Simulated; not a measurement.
# A breaking trace: 1-atom Au bridge, between Au (111) faces with pyramids, part 4 of 7

When does the contact break, and what does it conduct before?

The experiment to be reproduced. Chains of single gold atoms pulled in an STM with a force sensor at low temperature conduct close to 1 G0 and break at 1.5 ± 0.3 nN (Rubio-Bollinger et al., Phys. Rev. Lett. (2001), arXiv:cond-mat/0105277).

DFT PBE, plane waves, PAW; relaxation of a junction, electrodes held but for their tips (the session's first sound run).

So far, conductance of the junction (G₀): step 3 (transmission, displacement 0 Å) 0.936; step 5 (displacement 0.3 Å) 0.933; step 7 (displacement 0.6 Å) 0.924.

### Step 8. Relaxation of the scattering region, displacement 0.9 Å

This step: DFT PBE, plane waves, PAW; relaxation of a junction, electrodes held but for their tips.

The electrodes are moved to a displacement of 0.9 Å, starting from the last relaxed geometry, with the added length put in thirds behind each tip atom and into one gap between the tips; the free atoms then relax.

The cell differs from the one that the last finished run ended in (c 27.175 → 27.475 Å).

Input file input.yaml:

```yaml
crystal:
  lattice:
    - [8.8246926292, 0.0, 0.0]
    - [4.4123463146, 7.6424079975, 0.0]
    - [0.0, 0.0, 27.4745608592]
  atoms:
    - { symbol: Au, position: [0.722222222, 0.722222222, 0.0] }
    - { symbol: Au, position: [0.722222222, 0.055555556, 0.0] }
    - { symbol: Au, position: [0.722222222, 0.388888889, 0.0] }
    - { symbol: Au, position: [0.055555556, 0.722222222, 0.0] }
    - { symbol: Au, position: [0.055555556, 0.055555556, 0.0] }
    - { symbol: Au, position: [0.055555556, 0.388888889, 0.0] }
    - { symbol: Au, position: [0.388888889, 0.722222222, 0.0] }
    - { symbol: Au, position: [0.388888889, 0.055555556, 0.0] }
    - { symbol: Au, position: [0.388888889, 0.388888889, 0.0] }
    - { symbol: Au, position: [0.833333334, 0.833333333, 0.087418217] }
    - { symbol: Au, position: [0.833333333, 0.166666667, 0.087418217] }
    - { symbol: Au, position: [0.833333333, 0.5, 0.087418217] }
    - { symbol: Au, position: [0.166666667, 0.833333333, 0.087418217] }
    - { symbol: Au, position: [0.166666667, 0.166666667, 0.087418217] }
    - { symbol: Au, position: [0.166666667, 0.5, 0.087418217] }
    - { symbol: Au, position: [0.5, 0.833333333, 0.087418217] }
    - { symbol: Au, position: [0.5, 0.166666667, 0.087418217] }
    - { symbol: Au, position: [0.5, 0.5, 0.087418217] }
    - { symbol: Au, position: [0.944444444, 0.944444444, 0.174836433] }
    - { symbol: Au, position: [0.944444444, 0.277777778, 0.174836433] }
    - { symbol: Au, position: [0.944444444, 0.611111111, 0.174836433] }
    - { symbol: Au, position: [0.277777778, 0.944444444, 0.174836433] }
    - { symbol: Au, position: [0.277777778, 0.277777778, 0.174836433] }
    - { symbol: Au, position: [0.277777778, 0.611111111, 0.174836433] }
    - { symbol: Au, position: [0.611111112, 0.944444444, 0.174836433] }
    - { symbol: Au, position: [0.611111111, 0.277777778, 0.174836433] }
    - { symbol: Au, position: [0.611111111, 0.611111111, 0.174836433] }
    - { symbol: Au, position: [0.392384664, 0.392383242, 0.258521105] }
    - { symbol: Au, position: [0.715235235, 0.392383141, 0.25852176] }
    - { symbol: Au, position: [0.392384644, 0.715233755, 0.258521423] }
    - { symbol: Au, position: [0.500014693, 0.500000039, 0.348212341] }
    - { symbol: Au, position: [0.500013812, 0.499999967, 0.452796505] }
    - { symbol: Au, position: [0.500017973, 0.49999993, 0.564343091] }
    - { symbol: Au, position: [0.60760276, 0.607601283, 0.654062134] }
    - { symbol: Au, position: [0.284800618, 0.607600485, 0.654062937] }
    - { symbol: Au, position: [0.607602418, 0.284798265, 0.654062549] }
    - { symbol: Au, position: [0.388888889, 0.388888889, 0.737745349] }
    - { symbol: Au, position: [0.388888889, 0.722222222, 0.737745349] }
    - { symbol: Au, position: [0.388888889, 0.055555556, 0.737745349] }
    - { symbol: Au, position: [0.722222222, 0.388888889, 0.737745349] }
    - { symbol: Au, position: [0.722222222, 0.722222222, 0.737745349] }
    - { symbol: Au, position: [0.722222222, 0.055555556, 0.737745349] }
    - { symbol: Au, position: [0.055555556, 0.388888889, 0.737745349] }
    - { symbol: Au, position: [0.055555556, 0.722222222, 0.737745349] }
    - { symbol: Au, position: [0.055555556, 0.055555556, 0.737745349] }
    - { symbol: Au, position: [0.5, 0.5, 0.825163567] }
    - { symbol: Au, position: [0.5, 0.833333333, 0.825163567] }
    - { symbol: Au, position: [0.5, 0.166666667, 0.825163567] }
    - { symbol: Au, position: [0.833333333, 0.5, 0.825163567] }
    - { symbol: Au, position: [0.833333334, 0.833333333, 0.825163567] }
    - { symbol: Au, position: [0.833333333, 0.166666667, 0.825163567] }
    - { symbol: Au, position: [0.166666667, 0.5, 0.825163567] }
    - { symbol: Au, position: [0.166666667, 0.833333333, 0.825163567] }
    - { symbol: Au, position: [0.166666667, 0.166666667, 0.825163567] }
    - { symbol: Au, position: [0.611111111, 0.611111111, 0.912581783] }
    - { symbol: Au, position: [0.611111112, 0.944444444, 0.912581783] }
    - { symbol: Au, position: [0.611111111, 0.277777778, 0.912581783] }
    - { symbol: Au, position: [0.944444444, 0.611111111, 0.912581783] }
    - { symbol: Au, position: [0.944444444, 0.944444444, 0.912581783] }
    - { symbol: Au, position: [0.944444444, 0.277777778, 0.912581783] }
    - { symbol: Au, position: [0.277777778, 0.611111111, 0.912581783] }
    - { symbol: Au, position: [0.277777778, 0.944444444, 0.912581783] }
    - { symbol: Au, position: [0.277777778, 0.277777778, 0.912581783] }
kpoints:
  mp_grid: { grid: [2, 2, 1] }
scf:
  occupations: { method: fermi_dirac, width: 0.1 }
hamiltonian:
  xc: pbe
relax:
  constraints:
    - { sites: [0, 1, 2, 3, 4, 5, 6, 7, 8, 9, 10, 11, 12, 13, 14, 15, 16, 17, 18, 19, 20, 21, 22, 23, 24, 25, 26, 36, 37, 38, 39, 40, 41, 42, 43, 44, 45, 46, 47, 48, 49, 50, 51, 52, 53, 54, 55, 56, 57, 58, 59, 60, 61, 62] }
  f_tol: 0.05
  max_steps: 45
```

Launch:

```console
$ dft run input.yaml --threads 16 --pin off --max-ram 61440MiB --backend cuda --events-out ev --progress --plain --runs-dir out --max-vram 78GiB
```

Numbers of over 12 decimals in the logs are rounded to 6 here.

What it wrote:

```text
[...]
SCF 1 converged in 7 iterations: F = -828394.421562 eV  dr2 = 6.68e-6
[...]
SCF 2 converged in 6 iterations: F = -828394.445770 eV  dr2 = 3.81e-7
[...]
SCF 3 converged in 6 iterations: F = -828394.474150 eV  dr2 = 3.52e-6
[...]
SCF 4 converged in 6 iterations: F = -828394.573278 eV  dr2 = 1.48e-5
[...]
SCF 5 converged in 6 iterations: F = -828394.684458 eV  dr2 = 1.18e-5
[...]
- { symbol: Au, position: [0.055556, 0.055556, 0.0] }
    - { symbol: Au, position: [0.055556, 0.3888888885, 0.0] }
    - { symbol: Au, position: [0.388889, 0.722222, 0.0] }
    - { symbol: Au, position: [0.388888889, 0.055556, 0.0] }
    - { symbol: Au, position: [0.388889, 0.388888889, 0.0] }
    - { symbol: Au, position: [0.833333, 0.833333, 0.087418] }
[...]
- { symbol: Au, position: [0.944444, 0.277777778, 0.912582] }
    - { symbol: Au, position: [0.277777778, 0.611111111, 0.912582] }
    - { symbol: Au, position: [0.277777778, 0.944444, 0.912582] }
    - { symbol: Au, position: [0.277777778, 0.277777778, 0.912582] }
[key lines of the parts left out:]
SCF converged after 7 iterations
```

Run time: 8.6 s. Hardware: 1 × NVIDIA GB200 with 16 threads of Arm Neoverse V2, shared host; peak memory 1.7 GiB; 23 s of CPU time.

Step by step:

| step | energy less that of the first step (eV) | largest force component (eV/Å) |
| --- | --- | --- |
| 1 | 0.0000 | 0.3537 |
| 2 | -0.0242 | 0.2649 |
| 3 | -0.0526 | 0.3169 |
| 4 | -0.1517 | 0.5818 |
| 5 | -0.2629 | 0.3891 |
| 6 | -0.3266 | 0.4166 |
| 7 | -0.3469 | 0.1133 |
| 8 | -0.3490 | 0.0071 |

The atoms that moved most (Å):

| atom | dx | dy | dz | length |
| --- | --- | --- | --- | --- |
| Au32 | 0.000 | 0.000 | -0.711 | 0.711 |
| Au33 | 0.000 | 0.000 | 0.429 | 0.429 |
| Au31 | 0.000 | 0.000 | -0.400 | 0.400 |
| Au35 | -0.064 | 0.037 | 0.081 | 0.110 |
| Au36 | 0.000 | -0.074 | 0.081 | 0.110 |
| Au34 | 0.064 | 0.037 | 0.081 | 0.110 |
| Au28 | -0.048 | -0.028 | -0.079 | 0.096 |
| Au30 | 0.000 | 0.055 | -0.079 | 0.096 |

The largest force component on a free atom ends at 0.007 eV/Å, under the limit of 0.05. The apex atoms end 6.77 Å apart, and their nearest bridge atoms lie at 2.56 Å (Au–Au) and 4.20 Å (Au–Au).

### Step 9. Transmission, displacement 0.9 Å

This step: DFT PBE, plane waves, PAW; transmission of a junction between electrodes.

The transmission is computed for this geometry in the same way.

Input file input.yaml:

```yaml
crystal:
  lattice:
    - [8.8246926292, 0.0, 0.0]
    - [4.4123463146, 7.6424079975, 0.0]
    - [0.0, 0.0, 27.4745608592]
  atoms:
    - { symbol: Au, position: [0.722222222, 0.722222222, 0.0] }
    - { symbol: Au, position: [0.722222222, 0.055555556, 0.0] }
    - { symbol: Au, position: [0.722222222, 0.388888889, 0.0] }
    - { symbol: Au, position: [0.055555556, 0.722222222, 0.0] }
    - { symbol: Au, position: [0.055555556, 0.0555555555, 0.0] }
    - { symbol: Au, position: [0.055555556, 0.3888888885, 0.0] }
    - { symbol: Au, position: [0.388888889, 0.722222222, 0.0] }
    - { symbol: Au, position: [0.388888889, 0.0555555555, 0.0] }
    - { symbol: Au, position: [0.388888889, 0.388888889, 0.0] }
    - { symbol: Au, position: [0.833333334, 0.833333333, 0.087418217] }
    - { symbol: Au, position: [0.833333333, 0.166666667, 0.087418217] }
    - { symbol: Au, position: [0.833333333, 0.5, 0.087418217] }
    - { symbol: Au, position: [0.166666667, 0.833333333, 0.087418217] }
    - { symbol: Au, position: [0.166666667, 0.1666666665, 0.087418217] }
    - { symbol: Au, position: [0.166666667, 0.5, 0.087418217] }
    - { symbol: Au, position: [0.5, 0.833333333, 0.087418217] }
    - { symbol: Au, position: [0.5, 0.166666667, 0.087418217] }
    - { symbol: Au, position: [0.5, 0.5, 0.087418217] }
    - { symbol: Au, position: [0.944444444, 0.9444444445, 0.174836433] }
    - { symbol: Au, position: [0.944444444, 0.277777778, 0.174836433] }
    - { symbol: Au, position: [0.944444444, 0.6111111115, 0.174836433] }
    - { symbol: Au, position: [0.277777778, 0.944444444, 0.174836433] }
    - { symbol: Au, position: [0.277777778, 0.277777778, 0.174836433] }
    - { symbol: Au, position: [0.277777778, 0.611111111, 0.174836433] }
    - { symbol: Au, position: [0.611111112, 0.944444444, 0.174836433] }
    - { symbol: Au, position: [0.611111111, 0.277777778, 0.174836433] }
    - { symbol: Au, position: [0.611111111, 0.611111111, 0.174836433] }
    - { symbol: Au, position: [0.3887804412, 0.388780181, 0.2556537473] }
    - { symbol: Au, position: [0.7224388219, 0.3887805891, 0.2556538097] }
    - { symbol: Au, position: [0.3887804412, 0.7224393778, 0.2556537473] }
    - { symbol: Au, position: [0.4999990236, 0.5000004882, 0.3336641507] }
    - { symbol: Au, position: [0.4999936269, 0.5000031866, 0.4269223016] }
    - { symbol: Au, position: [0.4999984953, 0.5000007523, 0.5799460026] }
    - { symbol: Au, position: [0.6124715675, 0.6124713238, 0.6569967967] }
    - { symbol: Au, position: [0.2750564236, 0.6124717882, 0.6569968768] }
    - { symbol: Au, position: [0.6124715675, 0.2750571087, 0.6569967967] }
    - { symbol: Au, position: [0.388888889, 0.388888889, 0.737745349] }
    - { symbol: Au, position: [0.388888889, 0.722222222, 0.737745349] }
    - { symbol: Au, position: [0.388888889, 0.0555555555, 0.737745349] }
    - { symbol: Au, position: [0.722222222, 0.388888889, 0.737745349] }
    - { symbol: Au, position: [0.722222222, 0.722222222, 0.737745349] }
    - { symbol: Au, position: [0.722222222, 0.055555556, 0.737745349] }
    - { symbol: Au, position: [0.055555556, 0.3888888885, 0.737745349] }
    - { symbol: Au, position: [0.055555556, 0.722222222, 0.737745349] }
    - { symbol: Au, position: [0.055555556, 0.0555555555, 0.737745349] }
    - { symbol: Au, position: [0.5, 0.5, 0.825163567] }
    - { symbol: Au, position: [0.5, 0.833333333, 0.825163567] }
    - { symbol: Au, position: [0.5, 0.166666667, 0.825163567] }
    - { symbol: Au, position: [0.833333333, 0.5, 0.825163567] }
    - { symbol: Au, position: [0.833333334, 0.833333333, 0.825163567] }
    - { symbol: Au, position: [0.833333333, 0.166666667, 0.825163567] }
    - { symbol: Au, position: [0.166666667, 0.5, 0.825163567] }
    - { symbol: Au, position: [0.166666667, 0.833333333, 0.825163567] }
    - { symbol: Au, position: [0.166666667, 0.1666666665, 0.825163567] }
    - { symbol: Au, position: [0.611111111, 0.611111111, 0.912581783] }
    - { symbol: Au, position: [0.611111112, 0.944444444, 0.912581783] }
    - { symbol: Au, position: [0.611111111, 0.277777778, 0.912581783] }
    - { symbol: Au, position: [0.944444444, 0.6111111115, 0.912581783] }
    - { symbol: Au, position: [0.944444444, 0.9444444445, 0.912581783] }
    - { symbol: Au, position: [0.944444444, 0.277777778, 0.912581783] }
    - { symbol: Au, position: [0.277777778, 0.611111111, 0.912581783] }
    - { symbol: Au, position: [0.277777778, 0.944444444, 0.912581783] }
    - { symbol: Au, position: [0.277777778, 0.277777778, 0.912581783] }
kpoints:
  mp_grid: { grid: [4, 4, 1] }
scf:
  occupations: { method: fermi_dirac, width: 0.1 }
hamiltonian:
  xc: pbe
output:
  transmission:
    leads: [[54, 0]]
    e_range: [-0.42, 0.42]
    de: 0.035
    kmesh: [4, 4]
  write_potential: true
  write_density: true
  volumetric_format: npy
```

What it wrote:

```text
[...]
SCF 1 converged in 9 iterations: F = -828396.461035 eV  dr2 = 5.47e-8
[...]
SCF converged after 9 iterations
[...]
--- Transmission ---
  basis      : 595 plane waves across, 42 finite elements along
  points     : 4, standing for a mesh of 4 x 4
  on the GPU : 4 of these points
[...]
filled         : 5.6 meV over the level at which it is neutral
    channels       : 7.687500e0 a spin
[...]
junction   : crystal 0 to crystal 0, -0.50 to 24.57 Å
    transmission   : 2.208741e-1 a spin
[...]
resistance     : 3.8170e-2 Ω µm² beyond half of each lead's own
```

Elapsed: 74 s, on 1 × NVIDIA GB200 with 16 threads; peak memory 6.7 GiB.

The conductance is 0.221 G₀. The conductance is 0.24 times that of the last run that gave one. The lead's Hamiltonian steps by 48.8 meV, which the program calls too much for a lead. The largest term of the program's error estimate is 18 %, from the k-mesh.

### Step 10. Relaxation of the scattering region, displacement 1.2 Å

This step: DFT PBE, plane waves, PAW; relaxation of a junction, electrodes held but for their tips.

The electrodes are moved to a displacement of 1.2 Å, starting from the last relaxed geometry, with the added length put in thirds behind each tip atom and into one gap between the tips; the free atoms then relax.

The cell differs from the one that the last finished run ended in (c 27.475 → 27.775 Å).

Input file input.yaml:

```yaml
crystal:
  lattice:
    - [8.8246926292, 0.0, 0.0]
    - [4.4123463146, 7.6424079975, 0.0]
    - [0.0, 0.0, 27.7745608592]
  atoms:
    - { symbol: Au, position: [0.722222222, 0.722222222, 0.0] }
    - { symbol: Au, position: [0.722222222, 0.055555556, 0.0] }
    - { symbol: Au, position: [0.722222222, 0.388888889, 0.0] }
    - { symbol: Au, position: [0.055555556, 0.722222222, 0.0] }
    - { symbol: Au, position: [0.055555556, 0.055555555, 0.0] }
    - { symbol: Au, position: [0.055555556, 0.388888888, 0.0] }
    - { symbol: Au, position: [0.388888889, 0.722222222, 0.0] }
    - { symbol: Au, position: [0.388888889, 0.055555555, 0.0] }
    - { symbol: Au, position: [0.388888889, 0.388888889, 0.0] }
    - { symbol: Au, position: [0.833333334, 0.833333333, 0.086473991] }
    - { symbol: Au, position: [0.833333333, 0.166666667, 0.086473991] }
    - { symbol: Au, position: [0.833333333, 0.5, 0.086473991] }
    - { symbol: Au, position: [0.166666667, 0.833333333, 0.086473991] }
    - { symbol: Au, position: [0.166666667, 0.166666667, 0.086473991] }
    - { symbol: Au, position: [0.166666667, 0.5, 0.086473991] }
    - { symbol: Au, position: [0.5, 0.833333333, 0.086473991] }
    - { symbol: Au, position: [0.5, 0.166666667, 0.086473991] }
    - { symbol: Au, position: [0.5, 0.5, 0.086473991] }
    - { symbol: Au, position: [0.944444444, 0.944444444, 0.172947981] }
    - { symbol: Au, position: [0.944444444, 0.277777778, 0.172947981] }
    - { symbol: Au, position: [0.944444444, 0.611111112, 0.172947981] }
    - { symbol: Au, position: [0.277777778, 0.944444444, 0.172947981] }
    - { symbol: Au, position: [0.277777778, 0.277777778, 0.172947981] }
    - { symbol: Au, position: [0.277777778, 0.611111111, 0.172947981] }
    - { symbol: Au, position: [0.611111112, 0.944444444, 0.172947981] }
    - { symbol: Au, position: [0.611111111, 0.277777778, 0.172947981] }
    - { symbol: Au, position: [0.611111111, 0.611111111, 0.172947981] }
    - { symbol: Au, position: [0.388780441, 0.388780181, 0.252892367] }
    - { symbol: Au, position: [0.722438822, 0.388780589, 0.252892429] }
    - { symbol: Au, position: [0.388780441, 0.722439378, 0.252892367] }
    - { symbol: Au, position: [0.499999024, 0.500000488, 0.333660577] }
    - { symbol: Au, position: [0.499993627, 0.500003187, 0.425911424] }
    - { symbol: Au, position: [0.499998495, 0.500000752, 0.580882694] }
    - { symbol: Au, position: [0.612471567, 0.612471324, 0.66070166] }
    - { symbol: Au, position: [0.275056424, 0.612471788, 0.66070174] }
    - { symbol: Au, position: [0.612471567, 0.275057109, 0.66070166] }
    - { symbol: Au, position: [0.388888889, 0.388888889, 0.740578027] }
    - { symbol: Au, position: [0.388888889, 0.722222222, 0.740578027] }
    - { symbol: Au, position: [0.388888889, 0.055555555, 0.740578027] }
    - { symbol: Au, position: [0.722222222, 0.388888889, 0.740578027] }
    - { symbol: Au, position: [0.722222222, 0.722222222, 0.740578027] }
    - { symbol: Au, position: [0.722222222, 0.055555556, 0.740578027] }
    - { symbol: Au, position: [0.055555556, 0.388888888, 0.740578027] }
    - { symbol: Au, position: [0.055555556, 0.722222222, 0.740578027] }
    - { symbol: Au, position: [0.055555556, 0.055555555, 0.740578027] }
    - { symbol: Au, position: [0.5, 0.5, 0.827052019] }
    - { symbol: Au, position: [0.5, 0.833333333, 0.827052019] }
    - { symbol: Au, position: [0.5, 0.166666667, 0.827052019] }
    - { symbol: Au, position: [0.833333333, 0.5, 0.827052019] }
    - { symbol: Au, position: [0.833333334, 0.833333333, 0.827052019] }
    - { symbol: Au, position: [0.833333333, 0.166666667, 0.827052019] }
    - { symbol: Au, position: [0.166666667, 0.5, 0.827052019] }
    - { symbol: Au, position: [0.166666667, 0.833333333, 0.827052019] }
    - { symbol: Au, position: [0.166666667, 0.166666667, 0.827052019] }
    - { symbol: Au, position: [0.611111111, 0.611111111, 0.913526009] }
    - { symbol: Au, position: [0.611111112, 0.944444444, 0.913526009] }
    - { symbol: Au, position: [0.611111111, 0.277777778, 0.913526009] }
    - { symbol: Au, position: [0.944444444, 0.611111112, 0.913526009] }
    - { symbol: Au, position: [0.944444444, 0.944444444, 0.913526009] }
    - { symbol: Au, position: [0.944444444, 0.277777778, 0.913526009] }
    - { symbol: Au, position: [0.277777778, 0.611111111, 0.913526009] }
    - { symbol: Au, position: [0.277777778, 0.944444444, 0.913526009] }
    - { symbol: Au, position: [0.277777778, 0.277777778, 0.913526009] }
kpoints:
  mp_grid: { grid: [2, 2, 1] }
scf:
  occupations: { method: fermi_dirac, width: 0.1 }
hamiltonian:
  xc: pbe
relax:
  constraints:
    - { sites: [0, 1, 2, 3, 4, 5, 6, 7, 8, 9, 10, 11, 12, 13, 14, 15, 16, 17, 18, 19, 20, 21, 22, 23, 24, 25, 26, 36, 37, 38, 39, 40, 41, 42, 43, 44, 45, 46, 47, 48, 49, 50, 51, 52, 53, 54, 55, 56, 57, 58, 59, 60, 61, 62] }
  f_tol: 0.05
  max_steps: 45
```

What it wrote:

```text
[...]
SCF 1 converged in 7 iterations: F = -828394.646420 eV  dr2 = 8.30e-6
[...]
relax step   1: F+E_penalty+E_count = -828394.64642049 eV  Δ(F+E_penalty+E_count) = +0.000e0 eV  max|allowed force component| = 7.012e-1 eV/Å  Δτ_max = 0.0000 Å  (7 SCF iters, dr2 threshold 6.25e-5 eV, accepted)
[...]
- { symbol: Au, position: [0.055556, 0.055556, 0.0] }
    - { symbol: Au, position: [0.055556, 0.388889, 0.0] }
    - { symbol: Au, position: [0.388889, 0.722222, 0.0] }
    - { symbol: Au, position: [0.388889, 0.055556, 0.0] }
    - { symbol: Au, position: [0.388889, 0.388889, 0.0] }
    - { symbol: Au, position: [0.833333, 0.833333, 0.086474] }
[...]
- { symbol: Au, position: [0.944444, 0.277778, 0.913526] }
    - { symbol: Au, position: [0.277778, 0.611111111, 0.913526] }
    - { symbol: Au, position: [0.277778, 0.944444, 0.913526] }
    - { symbol: Au, position: [0.277778, 0.277778, 0.913526] }
[key lines of the parts left out:]
SCF converged after 7 iterations
```

Run time: 4.9 s. Hardware: 1 × NVIDIA GB200 with 16 threads; peak memory 1.6 GiB.

The largest force component on a free atom ends at 0.018 eV/Å, under the limit of 0.05. The apex atoms end 7.12 Å apart, and their nearest bridge atoms lie at 2.55 Å (Au–Au) and 4.57 Å (Au–Au).

[end of part 4 of 7]

[Logs are printed without paths, hosts, clocks, repeated set-up lines and the standing remarks that a program may print on its own settings, such as how far it seeks lower states.]

[Hosts, paths, dates, database ids (printed as entryN), source tags and the programs' standing remarks are cut or masked in the printed files.]
